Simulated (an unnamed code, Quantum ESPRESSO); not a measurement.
# TbTe (Fm-3m): what goes wrong in a phonon run

Wanted: the program's answer to mistakes in the inputs for TbTe (Fm-3m).

Main program and level: Quantum ESPRESSO 7.5; DFT PBEsol, scalar-relativistic, plane waves, PseudoDojo norm-conserving, 4f in core pseudopotentials.

Most raw output is cut from this account.

## 1. Starting point

It takes space group Fm-3m (No. 225, cubic). Conventional cell: a = 6.080 Å, b = 6.080 Å, c = 6.080 Å, α = 90.00°, β = 90.00°, γ = 90.00°. Nearest to Tb lie 6 Te at 3.04 Å. Nearest to Te lie 6 Tb at 3.04 Å. Farther neighbours and most contacts between anions are not listed.

As a file:

```cif
data_structure
_symmetry_space_group_name_H-M 'Fm-3m'
_symmetry_Int_Tables_number 225
_cell_length_a 6.0796
_cell_length_b 6.0796
_cell_length_c 6.0796
_cell_angle_alpha 90.000
_cell_angle_beta 90.000
_cell_angle_gamma 90.000
_cell_volume 224.71
loop_
_atom_site_label
_atom_site_type_symbol
_atom_site_symmetry_multiplicity
_atom_site_Wyckoff_symbol
_atom_site_fract_x
_atom_site_fract_y
_atom_site_fract_z
_atom_site_occupancy
Tb1 Tb 4 a 0.00000 0.00000 0.00000 1
Te1 Te 4 b 0.00000 0.50000 0.00000 1
```

## 2. Ground state

The response is built on this ground state, so it is converged far tighter than an energy would need. Occupations are smeared.

The input, scf.in:

```
&CONTROL
  calculation = 'scf'
  prefix      = 'x'
  outdir      = './tmp'
  pseudo_dir  = './pseudo'
  tprnfor     = .true.
  tstress     = .true.
/
&SYSTEM
  ibrav       = 2
  celldm(1)   = 11.48876435
  nat         = 2
  ntyp        = 2
  ecutwfc     = 68.0
  input_dft   = 'pbesol'
  occupations = 'smearing'
  smearing    = 'mv'
  degauss     = 0.02
/
&ELECTRONS
  conv_thr         = 1.0d-12
  mixing_beta      = 0.7
  electron_maxstep = 100
/
ATOMIC_SPECIES
 Tb    158.9254  Tb.upf
 Te    127.6000  Te.upf
ATOMIC_POSITIONS crystal
 Tb     0.000000000   0.000000000   0.000000000
 Te     0.500000000   0.500000000   0.500000000
K_POINTS automatic
 10 10 10 0 0 0
```

On the command line:

```
OMP_NUM_THREADS=1 mpirun -n 4 pw.x -nk 4 -in scf.in > scf.out
```

The job ended after 14 s (4 MPI ranks of Arm Neoverse V2, shared host; 55 s of CPU time).

This step gave:

| Quantity | Value |
| --- | --- |
| volume per atom | 28.09 Å³ |
| pressure | -0.09600 GPa |
| gap on the k-mesh | 0 eV |

The cell stands at -0.096 GPa, close enough for phonons.

## 3. Zone-centre response

At q = 0 one unit cell holds all displacements; symmetry groups them into irreducible representations that are solved one by one. With smeared occupations no response to a homogeneous field can be asked.

The input, ph.in:

```
phonons
&INPUTPH
  prefix       = 'x'
  outdir       = './tmp'
  fildyn       = 'g.dyn'
  tr2_ph       = 1.0d-18
  alpha_mix(1) = 0.4
  nmix_ph      = 8
/
0.000000000 0.000000000 0.000000000
```

On the command line:

```
OMP_NUM_THREADS=1 mpirun -n 4 ph.x -nk 4 -in ph.in > ph.out
```

It took 4.2 min on 4 MPI ranks; 17 min of CPU time.

Read from the output:

```
largest acoustic frequency at the zone centre before the sum rule : -2.02 cm⁻¹
highest optical zone-centre mode (no LO-TO term)                  : 155.8 cm⁻¹
lowest optical zone-centre mode                                   : 155.8 cm⁻¹
```

Optical modes; normalised displacements of the dynamical-matrix file. The modes at Γ (shares of kinetic energy by element, %):

```csv
mode,frequency (cm⁻¹),symmetry,Tb %,Te %
1,155.8,T1u,45,55
2,155.8,T1u,45,55
3,155.8,T1u,45,55
```

Displacements in mode 3 (155.8 cm⁻¹), the largest set to 1:
```
Tb1 -0.61 -0.80  0.18
Te2  0.75  1.00 -0.23
```

The acoustic modes at Γ come out as far as 2.0 cm⁻¹ from zero, where they should vanish, a small numerical error.

## 4. Self-consistent run for the response: fixed occupations on a metal

Edit scf.in of step 2 so:

```diff
@@ -15,10 +15,9 @@
   input_dft   = 'pbesol'
-  occupations = 'smearing'
-  smearing    = 'mv'
-  degauss     = 0.02
+  occupations = 'fixed'
+  nbnd        = 16
 /
 &ELECTRONS
-  conv_thr         = 1.0d-12
+  conv_thr         = 1.0d-10
   mixing_beta      = 0.7
-  electron_maxstep = 100
+  electron_maxstep = 60
 /
```

On the command line:

```
OMP_NUM_THREADS=1 mpirun -n 4 pw.x -nk 4 -in scf.in > scf.out
```

Run time: 3.6 s. Hardware: 4 MPI ranks.

The run ended with an error: “Error in routine electrons (1): charge is wrong: smearing is needed”.

The fault: fixed occupations on a metal.

Bands cross the Fermi level, so a fixed count at every k-point fills the wrong states; smearing or tetrahedra are needed.

## 5. Self-consistent run for the response: Gamma-only wave functions

A fault is put into the input on purpose.

Edit scf.in of step 4 so:

```diff
@@ -15,4 +15,5 @@
   input_dft   = 'pbesol'
-  occupations = 'fixed'
-  nbnd        = 16
+  occupations = 'smearing'
+  smearing    = 'mv'
+  degauss     = 0.02
 /
@@ -29,3 +30,2 @@
  Te     0.500000000   0.500000000   0.500000000
-K_POINTS automatic
- 10 10 10 0 0 0
+K_POINTS gamma
```

On the command line:

```
OMP_NUM_THREADS=1 mpirun -n 4 pw.x -nk 1 -in scf.in > scf.out
```

The job ended after 1.3 s (4 MPI ranks; 4.9 s of CPU time).

The run ended normally, but on settings that are not sound.

The fault: Gamma-only wave functions; the pressure is 44.61 GPa against -0.09600 GPa in the sound run.

ph.x needs complex wavefunctions on a k mesh.

## 6. Zone-centre response: Gamma-only wave functions

The response is run on the faulty ground state of the step before.

It starts from a fresh copy of the ground state of step 5.

The input, ph.in:

```
phonons
&INPUTPH
  prefix       = 'x'
  outdir       = './tmp'
  fildyn       = 'b.dyn'
  tr2_ph       = 1.0d-18
  alpha_mix(1) = 0.4
  nmix_ph      = 8
  niter_ph     = 50
/
0.000000000 0.000000000 0.000000000
```

On the command line:

```
OMP_NUM_THREADS=1 mpirun -n 4 ph.x -nk 1 -in ph.in > ph.out
```

Elapsed: 0.63 s, on 4 MPI ranks.

The program refused the input: “Error in routine phq_readin (1): cannot start from pw.x data file using Gamma-point tricks”.

The fault: Gamma-only wave functions.

ph.x needs complex wavefunctions on a k mesh.

## 7. What came out

| Property | Result |
| --- | --- |
| Fixed occupations on a metal (pw.x) | stopped with an error: Error in routine electrons (1): charge is wrong: smearing is needed |
| Gamma-only wave functions (pw.x) | ran to the end; the pressure is 44.61 GPa against -0.09600 GPa in the sound run |
| Gamma-only wave functions (ph.x) | refused: Error in routine phq_readin (1): cannot start from pw.x data file using Gamma-point tricks |

An error message ends the chain for fixed occupations on a metal and Gamma-only wave functions.

[Host names and launcher messages were left out of these logs when they were recorded.]

[Logs are printed without paths, hosts, clocks, repeated set-up lines and the standing remarks that a program may print on its own settings, such as how far it seeks lower states.]

[Hosts, paths, dates, database ids (printed as entryN), source tags and the programs' standing remarks are cut or masked in the printed files.]
